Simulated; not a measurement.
An input for the program (Cs2SnI6 (Fm-3m)):

```yaml
crystal:
  lattice:
    - [0.0, 5.8138, 5.8138]
    - [5.8138, 0.0, 5.8138]
    - [5.8138, 5.8138, 0.0]
  atoms:
    - { symbol: Cs, position: [0.25, 0.25, 0.25] }
    - { symbol: Cs, position: [0.75, 0.75, 0.75] }
    - { symbol: Sn, position: [0.0, 0.0, 0.0] }
    - { symbol: I, position: [0.75464, 0.24536, 0.24536] }
    - { symbol: I, position: [0.24536, 0.75464, 0.24536] }
    - { symbol: I, position: [0.24536, 0.75464, 0.75464] }
    - { symbol: I, position: [0.75464, 0.24536, 0.75464] }
    - { symbol: I, position: [0.24536, 0.24536, 0.75464] }
    - { symbol: I, position: [0.75464, 0.75464, 0.24536] }
kpoints:
  mp_grid: { grid: [2, 2, 2] }
  band_path:
    path:
      - [0.0, 0.0, 0.0]
      - [0.5, 0.0, 0.5]
      - [0.625, 0.25, 0.625]
      - [0.375, 0.375, 0.75]
      - [0.5, 0.5, 0.5]
      - [0.5, 0.25, 0.75]
    npoints: 1
hamiltonian:
  xc: hse06
scf:
  occupations: { method: fixed }
  n_extra_bands: 7
output:
  eigenvalues: true
```

```sh
dft run input.yaml --threads 3 --pin off --max-ram 92160MiB --backend cuda --events-out ev --progress --plain --runs-dir out --devices 1 --max-vram 13GiB
```

How long will it take on 1 × NVIDIA H100 80GB HBM3 (shared by 6 runs) with 3 threads of AMD EPYC 7R13 (Zen 3), shared host, and how much memory?

It took 22 s; on shared hardware allow 11 s to 45 s. Peak host memory was 1.4 GiB. The sizes that set the cost: 7727 plane waves a state, 3 irreducible k points and 16 SCF cycles.

Exact exchange couples every pair of k points and filled bands, so it costs far more than a semilocal run.

[Paths, hosts, dates, memory and timing lines, banners, echoed tables and standing remarks are left out of the program output.]

[Logs are printed without paths, hosts, clocks, repeated set-up lines and the standing remarks that a program may print on its own settings, such as how far it seeks lower states.]

[Runs of the session that timed out or met a known fault of the program may be left out.]

[Cells called generated may have been cut or substituted from an entry of the Crystallography Open Database or the Materials Project.]

[Hosts, paths, dates, database ids (printed as entryN), source tags and the programs' standing remarks are cut or masked in the printed files.]
